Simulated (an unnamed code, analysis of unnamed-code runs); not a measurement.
# Charge state 0 of V_Cl (F centre) in NaCl (Fm-3m)

Wanted: the geometry of V_Cl (F centre) at charge 0 in NaCl (Fm-3m), and the states that it brings. We take a cell of 64 host atoms with 1 Cl taken out.

Method: plane-wave PAW DFT, PBEsol; relaxation and single points of a defect supercell, in the unnamed code.

## 1. The structure

The cell holds 63 atoms: 32 Na and 31 Cl. Cell: a = 11.200 Å, b = 11.200 Å, c = 11.200 Å, α = 90.0°, β = 90.0°, γ = 90.0°. It derives from NaCl (space group Fm-3m). Nearest the centre at fractional (0.250, 0.500, 0.500): Na28 at 2.80 Å, Na27 at 2.80 Å, Na12 at 2.80 Å, Na19 at 2.80 Å, Na25 at 2.80 Å, Na56 at 2.80 Å, Cl31 at 3.96 Å, Cl24 at 3.96 Å.

Structure file:

```xyz
63
Lattice="11.2000 0.0000 0.0000 0.0000 11.2000 0.0000 0.0000 0.0000 11.2000" Properties=species:S:1:pos:R:3 pbc="T T T"
Na    0.0000    0.0000    0.0000
Na    0.0000    2.8000    2.8000
Na    2.8000    0.0000    2.8000
Na    2.8000    2.8000    0.0000
Cl    0.0000    0.0000    2.8000
Cl    0.0000    2.8000    0.0000
Cl    2.8000    0.0000    0.0000
Cl    2.8000    2.8000    2.8000
Na    0.0000    0.0000    5.6000
Na    0.0000    2.8000    8.4000
Na    2.8000    0.0000    8.4000
Na    2.8000    2.8000    5.6000
Cl    0.0000    0.0000    8.4000
Cl    0.0000    2.8000    5.6000
Cl    2.8000    0.0000    5.6000
Cl    2.8000    2.8000    8.4000
Na    0.0000    5.6000    0.0000
Na    0.0000    8.4000    2.8000
Na    2.8000    5.6000    2.8000
Na    2.8000    8.4000    0.0000
Cl    0.0000    5.6000    2.8000
Cl    0.0000    8.4000    0.0000
Cl    2.8000    5.6000    0.0000
Cl    2.8000    8.4000    2.8000
Na    0.0000    5.6000    5.6000
Na    0.0000    8.4000    8.4000
Na    2.8000    5.6000    8.4000
Na    2.8000    8.4000    5.6000
Cl    0.0000    5.6000    8.4000
Cl    0.0000    8.4000    5.6000
Cl    2.8000    8.4000    8.4000
Na    5.6000    0.0000    0.0000
Na    5.6000    2.8000    2.8000
Na    8.4000    0.0000    2.8000
Na    8.4000    2.8000    0.0000
Cl    5.6000    0.0000    2.8000
Cl    5.6000    2.8000    0.0000
Cl    8.4000    0.0000    0.0000
Cl    8.4000    2.8000    2.8000
Na    5.6000    0.0000    5.6000
Na    5.6000    2.8000    8.4000
Na    8.4000    0.0000    8.4000
Na    8.4000    2.8000    5.6000
Cl    5.6000    0.0000    8.4000
Cl    5.6000    2.8000    5.6000
Cl    8.4000    0.0000    5.6000
Cl    8.4000    2.8000    8.4000
Na    5.6000    5.6000    0.0000
Na    5.6000    8.4000    2.8000
Na    8.4000    5.6000    2.8000
Na    8.4000    8.4000    0.0000
Cl    5.6000    5.6000    2.8000
Cl    5.6000    8.4000    0.0000
Cl    8.4000    5.6000    0.0000
Cl    8.4000    8.4000    2.8000
Na    5.6000    5.6000    5.6000
Na    5.6000    8.4000    8.4000
Na    8.4000    5.6000    8.4000
Na    8.4000    8.4000    5.6000
Cl    5.6000    5.6000    8.4000
Cl    5.6000    8.4000    5.6000
Cl    8.4000    5.6000    5.6000
Cl    8.4000    8.4000    8.4000
```

Screening for the image-charge correction: ε∞ = 2.57, ε0 = 6.01, from a response run on this crystal (DFPT, PBEsol) at that run's own cell.

The cell's shortest repeat is 11.2 Å.

Spin is on, and the cell's moment is fixed at 1 μB.

## 2. Relaxation, PBEsol

Random displacements of about 0.05 Å break the site symmetry at the start, so that the relaxation can reach a distorted minimum if there is one. Forces are taken at the zone centre alone. The electron count is odd, so at least one spin is unpaired; this run locks the moment at 1 μB.

q0_M1.relax_smeared/input.yaml reads:

```yaml
crystal:
  lattice:
    - [5.6, 0.0, 0.0]
    - [0.0, 5.6, 0.0]
    - [0.0, 0.0, 5.6]
  atoms:
    - { symbol: Na, position: [0.0, 0.0, 0.0] }
    - { symbol: Na, position: [0.0, 0.5, 0.5] }
    - { symbol: Na, position: [0.5, 0.0, 0.5] }
    - { symbol: Na, position: [0.5, 0.5, 0.0] }
    - { symbol: Cl, position: [0.0, 0.0, 0.5] }
    - { symbol: Cl, position: [0.0, 0.5, 0.0] }
    - { symbol: Cl, position: [0.5, 0.0, 0.0] }
    - { symbol: Cl, position: [0.5, 0.5, 0.5] }
  supercell: [2, 2, 2]
  defects: [{ vacancy: 30 }]
basis:
  ecutwfc: 420
  xc_grid: 2
hamiltonian:
  xc: pbesol
kpoints:
  mp_grid: { grid: [1, 1, 1] }
magnetization:
  spin_polarized: true
  initial_magnetization: 1
  spin_locking: { lock_magnetization: hard }
scf:
  occupations: { method: fermi_dirac, width: 0.01 }
  max_iter: 80
output:
  forces: true
  charged_corrections: { epsilon: 2.57, static_epsilon: 6.01 }
relax:
  f_tol: 0.01
  max_steps: 80
  random_displacement: { amplitude: 0.05, seed: 7 }
checkpoint:
  write: "../q0_M1.relax_smeared.run"
  compress: false
  write_wavefunctions: true
  write_every: 100000
```

Started as:

```bash
$ dft run input.yaml --threads 4 --pin off --max-ram 7536MiB --backend cpu --events-out ev --progress --plain --runs-dir out
```

Numbers of over 12 decimals in the logs are rounded to 6 here.

The log of the run:

```text
[... repeated set-up lines and file paths are left out, and long positions are rounded to six places ...]
Engine: dft, aarch64-unknown-linux-gnu
Pseudopotentials: kind: paw
Pseudopotential: Na, paw, valence charge 9, recommended cutoff 420 eV (normal), Na.paw
Pseudopotential: Cl, paw, valence charge 7, recommended cutoff 420 eV (normal), Cl.paw
Functional definition: PBEsol
  exchange = pbesol_x
  correlation = pbesol_c
Crystal: 63 atoms, lattice volume = 1404.928 Å³
Basis set: ecut = 420 eV, 27609 PW (Γ), exchange–correlation on 150×150×150 points (8 copies of the dense FFT grid, shifted against one another)
Bands: 316, of which v1, the nominal top of the filled ones, is band 253 counted from 1 (252 counted from 0)
Symmetry: 1 space group operations
k-points: 1
Non-local potential: Na, projectors of the file, l = 0: 3, l = 1: 2, l = 2: 1
Non-local potential: Cl, projectors of the file, l = 0: 2, l = 1: 2, l = 2: 2
PAW form: soft (Blöchl's): semilocal exchange-correlation on the pseudo side does not see the compensation charge
PAW frozen core: Na, regenerated for the run's functional, and the local potential with it (the file was generated under x = pbe(κ = 0.804, μ = 0.219515), c = pbe(β = 0.066725))
PAW frozen core: Cl, regenerated for the run's functional, and the local potential with it (the file was generated under x = pbe(κ = 0.804, μ = 0.219515), c = pbe(β = 0.066725))
PAW one-centre angular grid: Na, 110 points (default); XC on 64 Gauss nodes
PAW one-centre angular grid: Cl, 110 points (default); XC on 64 Gauss nodes
Initial density: superposition of atomic densities (chi_scale 0.1, normalization cell, long waves kept (reshape's long-wave potential 0.29 eV rms))
Starting moments: Σ|m| = 1 μB on 63 of 63 sites
Initial wavefunctions: pseudopotential atomic-orbital guess
Functional: x = pbesol(κ = 0.804, μ = 0.123457), c = pbesol(β = 0.046)
SCF iter   1: F=—  HF=-80255.120215 eV  |F-HF|=—  |Δ(HF+E_count)|=         —  Δρ=3.56e-2 (↑3.39e-2 ↓3.56e-2)  dr2=6.41e1  dr2_m=3.79e-2  M=1.000 μB ∫|m|=1.009 μB  β_m=0.30  ethr=3.10e-3  ⟨swp⟩=6.0  Hψ=2280  notcnv=0  defer=18
preconditioner: auto → Resta (q_TF=auto, 2.301 Å⁻¹)  ε∞=2.9  [insulator: Δε(μ)=1.902 eV  Ē_g=11.198 eV  σ=0.010 eV  W_gap=1.00  n_scr=256 (ndim 8)  ℏωp=15.6 eV  f_vac=0.002  D(μ)=0.00/eV (n_scr^D=0)  ε∞_Penn≈2.9]
spin=Collinear: Resta preconditioning applied to the charge; magnetization (m = ρ↑ − ρ↓) channel mixes plain (no charge-response kernel on spin).
SCF iter   2: F=—  HF=-80235.716107 eV  |F-HF|=—  |Δ(HF+E_count)|=    1.94e1  Δρ=2.10e-2 (↑1.98e-2 ↓2.10e-2)  dr2=2.47e1  dr2_m=2.01e-2  M=1.000 μB ∫|m|=1.009 μB  β_m=0.51  ethr=3.10e-3  ⟨swp⟩=2.0  Hψ=1178  notcnv=0  defer=118
SCF iter   3: F=—  HF=-80224.397463 eV  |F-HF|=—  |Δ(HF+E_count)|=    1.13e1  Δρ=4.22e-3 (↑4.11e-3 ↓4.22e-3)  dr2=1.36e0  dr2_m=9.40e-4  M=1.000 μB ∫|m|=1.030 μB  β_m=0.76  ethr=3.10e-3  ⟨swp⟩=3.0  Hψ=1036  notcnv=0  defer=118
SCF iter   4: F=—  HF=-80223.832878 eV  |F-HF|=—  |Δ(HF+E_count)|=   5.65e-1  Δρ=7.31e-4 (↑6.52e-4 ↓7.31e-4)  dr2=4.02e-2  dr2_m=1.01e-4  M=1.000 μB ∫|m|=1.022 μB  β_m=0.81  ethr=2.70e-4  ⟨swp⟩=3.0  Hψ=1242  notcnv=0  defer=118
SCF iter   5: F=—  HF=-80223.840367 eV  |F-HF|=—  |Δ(HF+E_count)|=   7.49e-3  Δρ=3.34e-4 (↑3.34e-4 ↓3.31e-4)  dr2=4.16e-3  dr2_m=1.40e-5  M=1.000 μB ∫|m|=1.022 μB  β_m=0.84  ethr=7.96e-6  ⟨swp⟩=3.5  Hψ=1020  notcnv=0  defer=118
SCF iter   6: F=—  HF=-80223.843509 eV  |F-HF|=—  |Δ(HF+E_count)|=   3.14e-3  Δρ=6.40e-5 (↑6.38e-5 ↓6.40e-5)  dr2=3.02e-4  dr2_m=3.73e-7  M=1.000 μB ∫|m|=1.023 μB  β_m=0.92  ethr=8.24e-7  ⟨swp⟩=2.5  Hψ=906  notcnv=0  defer=118
SCF iter   7: F=—  HF=-80223.842397 eV  |F-HF|=—  |Δ(HF+E_count)|=   1.11e-3  Δρ=1.31e-5 (↑1.31e-5 ↓1.29e-5)  dr2=8.01e-6  dr2_m=1.35e-8  M=1.000 μB ∫|m|=1.023 μB  β_m=0.96  ethr=5.97e-8  ⟨swp⟩=2.0  Hψ=827  notcnv=0  defer=118
SCF iter   8: F=-80223.842411 eV  HF=-80223.842411 eV  |F-HF|=5.88e-7  |Δ(HF+E_count)|=   1.44e-5  Δρ=2.26e-6 (↑1.98e-6 ↓2.26e-6)  dr2=2.18e-7  dr2_m=2.12e-9  M=1.000 μB ∫|m|=1.023 μB  ethr=4.95e-10  ⟨swp⟩=3.0  Hψ=1650  notcnv=0
SCF 1 converged in 8 iterations: F = -80223.842411 eV  dr2 = 2.18e-7
  greatest PAW one-centre occupation: 0.999 electrons in one spin orbital (limit 2), on the Na atom at site 55 (counted from 0), in its partial waves of l = 0
relax step   1: F+E_penalty+E_count = -80223.84241062 eV  Δ(F+E_penalty+E_count) = +0.000e0 eV  max|allowed force component| = 1.776e-1 eV/Å  Δτ_max = 0.0000 Å  (8 SCF iters, dr2 threshold 2.50e-6 eV, accepted)
[... the SCF cycles and remarks between the steps are left out from here to the last step ...]
relax step   2: F+E_penalty+E_count = -80223.98129660 eV  Δ(F+E_penalty+E_count) = -1.389e-1 eV  max|allowed force component| = 6.863e-2 eV/Å  Δτ_max = 0.0736 Å  (6 SCF iters, dr2 threshold 1.97e-6 eV, accepted)
relax step   3: F+E_penalty+E_count = -80224.00726419 eV  Δ(F+E_penalty+E_count) = -2.597e-2 eV  max|allowed force component| = 3.714e-3 eV/Å  Δτ_max = 0.0367 Å  (6 SCF iters, dr2 threshold 2.94e-7 eV, accepted)
iter 1 solved again at ethr=1.61e-11 eV; its pass at ethr=3.10e-3 eV (dr2=8.11e-8 eV) is discarded
SCF iter   1: F=—  HF=-80224.007264 eV  |F-HF|=—  |Δ(HF+E_count)|=         —  Δρ=1.25e-6 (↑1.24e-6 ↓1.25e-6)  dr2=8.11e-8  dr2_m=8.82e-11  M=1.000 μB ∫|m|=1.026 μB  β_m=0.30  ethr=1.61e-11  ⟨swp⟩=1.0  Hψ=1758  notcnv=0  defer=118
SCF iter   2: F=-80224.007264 eV  HF=-80224.007264 eV  |F-HF|=3.66e-8  |Δ(HF+E_count)|=   1.98e-8  Δρ=8.85e-7 (↑8.80e-7 ↓8.85e-7)  dr2=4.61e-8  dr2_m=4.97e-11  M=1.000 μB ∫|m|=1.026 μB  ethr=1.61e-11  ⟨swp⟩=3.0  Hψ=1147  notcnv=0
SCF 4 converged in 2 iterations: F = -80224.007264 eV  dr2 = 4.61e-8
relax step   4: F+E_penalty+E_count = -80224.00726420 eV  Δ(F+E_penalty+E_count) = -1.203e-8 eV  max|allowed force component| = 3.722e-3 eV/Å  Δτ_max = 0.0000 Å  (2 SCF iters, accepted)
NSCF: frozen V_eff on 1 k-points
the band table was solved once a step of the walk had ended and its energy, with any forces and stress, was formed, with the checks that follow a solve (2572 applications of the Hamiltonian). They found nothing against the state; [...]
SCF converged after 2 iterations
Magnetization: 1.0000 μB (253.0000 up, 252.0000 down)
Absolute magnetization: 1.0282 μB (∫|ρ↑−ρ↓|, with the PAW one-centre terms)
Spin contamination: 0.0007 ħ² per cell (⟨S²⟩ above its minimum at these occupations)
Per-site moments (μB) at R_I (Å): [(0.000676407, 1.155053), (0.000774678, 1.153909), (0.00183705, 1.153264), [... 60 left out ...]
Free energy (F): -80224.007264 eV
Harris-Foulkes:  -80224.007264 eV  (|F-HF|=3.66e-8)
Internal energy: -80224.007264 eV  (E = F + TS)
E sigma→0 (E₀):  -80224.007264 eV
Fermi energy:    5.407465 (↑ 5.778399, ↓ 3.405391) eV
--- Per-component energies (eV) ---
  E_band       = -7445.223597
  E_kinetic    = 8882.531130
  E_local      = -48972.140540  (includes V_loc(G=0)·N_el)
  E_nonlocal   = 4605.595794
  E_hartree    = 17290.581354
  E_xc         = -4533.205070
  E_vxc        = -5376.962136  (∫ρ·V_xc dr)
  E_paw        = -28008.190302  (= ΣΔE_a)
  E_vpaw       = -1165.417648  (= ΣTr[D̂ρ^β])
  E_aug_tail   = 0.002473  (compensation charges beyond the density's cutoff)
  E_ewald      = -29493.363699
  E_core_change = 4.181596  (= ΣΔE_core)
  E_smearing   = -0.000000  (= −TS)
  E_closure    = 0.000000  (closes the sum)
  Σ components = -80224.007264   (vs F -80224.007264, Δ=0.00e0)
--- Forces (eV/Å), atoms counted from 1 ---
  atom   1  Na    -0.00025031     0.00202050     0.00053123
  atom   2  Na    -0.00038229     0.00007925     0.00264389
  [... 5 atoms left out ...]
  atom   8  Cl    -0.00002360    -0.00102763    -0.00286757
  [... 3 atoms left out ...]
  atom  12  Na     0.00126348     0.00003948     0.00091007
  [... 1 atom left out ...]
  atom  14  Cl     0.00085238     0.00033650     0.00121666
  [... 4 atoms left out ...]
  atom  19  Na    -0.00117829    -0.00181575     0.00077661
  [... 4 atoms left out ...]
  atom  24  Cl     0.00064446     0.00032067    -0.00092238
  atom  25  Na    -0.00262829     0.00333795     0.00026150
  [... 1 atom left out ...]
  atom  27  Na     0.00121197     0.00106833    -0.00129136
  atom  28  Na    -0.00016008     0.00029694    -0.00279180
  [... 2 atoms left out ...]
  atom  31  Cl     0.00072992    -0.00038132    -0.00026903
  [... 24 atoms left out ...]
  atom  56  Na     0.00060210     0.00096058     0.00111076
  [... 7 atoms left out ...]
  max |Σ_I F_I| component: 4.96e-5 eV/Å
--- Band table (eV) ---
  k-point 0 ↑: bands = ["-47.5423", "-47.5421", "-47.5421", "-47.5417", [... 308 left out ...] "10.6153", "10.6156", "10.7980", "10.7990"]
  k-point 0 ↓: bands = ["-47.5345", "-47.5343", "-47.5343", "-47.5339", [... 308 left out ...] "10.6285", "10.6371", "10.8720", "10.8730"]
--- Relaxed structure (4 steps of the walk, 4 accepted, 0 SCFs on fresh bases) ---
  F+E_penalty+E_count = -80224.00726420 eV   max|allowed force component| = 3.722e-3 eV/Å
  atoms:
    - { symbol: Na, position: [0.000405, -0.000668, -0.000118] }
    - { symbol: Na, position: [0.000267, 0.249361, 0.249567] }
    [... 5 atoms left out ...]
    - { symbol: Cl, position: [0.250386, 0.250132, 0.250623] }
    [... 3 atoms left out ...]
    - { symbol: Na, position: [0.250297, 0.247220, 0.499865] }
    [... 1 atom left out ...]
    - { symbol: Cl, position: [0.000867, 0.249976, 0.499753] }
    [... 4 atoms left out ...]
    - { symbol: Na, position: [0.250384, 0.499580, 0.247669] }
    [... 4 atoms left out ...]
    - { symbol: Cl, position: [0.250380, 0.748883, 0.250611] }
    - { symbol: Na, position: [-0.001639, 0.499263, 0.499820] }
    [... 1 atom left out ...]
    - { symbol: Na, position: [0.250302, 0.499370, 0.752339] }
    - { symbol: Na, position: [0.250335, 0.751707, 0.500116] }
    [... 2 atoms left out ...]
    - { symbol: Cl, position: [0.250380, 0.748831, 0.749382] }
    [... 24 atoms left out ...]
    - { symbol: Na, position: [0.502639, 0.499422, 0.499907] }
    [... 7 atoms left out ...]
```

Wall time 60 s (4 threads of Arm Neoverse V2, shared host); peak memory 2.5 GiB.

Relaxation path:

| step | energy less that of the first step (eV) | largest force component (eV/Å) |
| --- | --- | --- |
| 1 | 0.0000 | 0.1776 |
| 2 | -0.1389 | 0.0686 |
| 3 | -0.1649 | 0.0037 |
| 4 | -0.1649 | 0.0037 |

The atoms that moved most (Å, from the sites as typed, ahead of the random displacement, the mean shift of all atoms taken out):

| atom | dx | dy | dz | length |
| --- | --- | --- | --- | --- |
| Na27 | -0.001 | -0.001 | 0.027 | 0.027 |
| Na28 | 0.000 | 0.025 | 0.003 | 0.025 |
| Na56 | 0.025 | 0.000 | 0.000 | 0.025 |
| Na12 | -0.001 | -0.025 | 0.000 | 0.025 |
| Na19 | 0.000 | 0.001 | -0.025 | 0.025 |
| Na25 | -0.023 | -0.002 | -0.001 | 0.023 |
| Cl8 | 0.000 | 0.008 | 0.008 | 0.011 |
| Cl52 | -0.007 | 0.001 | 0.008 | 0.011 |

The largest force component ends at 0.0037 eV/Å, within the tolerance of 0.01 eV/Å. The energy fell by 0.16 eV, counted from the randomly displaced start.

The atoms nearest to the centre after the run:

| atom | distance (Å) |
| --- | --- |
| Na25 | 2.818 |
| Na28 | 2.819 |
| Na19 | 2.826 |
| Na27 | 2.826 |
| Na56 | 2.830 |
| Na12 | 2.831 |
| Cl30 | 3.943 |
| Cl31 | 3.946 |
| Cl24 | 3.946 |
| Cl29 | 3.946 |
| Cl61 | 3.948 |
| Cl21 | 3.949 |
| Cl60 | 3.952 |
| Cl52 | 3.953 |
| Cl14 | 3.953 |
| Cl16 | 3.953 |

[end of part 1 of 2]

[Logs are printed without paths, hosts, clocks, repeated set-up lines and the standing remarks that a program may print on its own settings, such as how far it seeks lower states.]

[Hosts, paths, dates, database ids (printed as entryN), source tags and the programs' standing remarks are cut or masked in the printed files.]

[A defect's name tells the site on which it was built; relaxed atoms can leave that site.]

[For some hosts the program warned that the k-mesh of the response run may be too coarse for force constants and the static dielectric constant; such warnings are not shown here.]
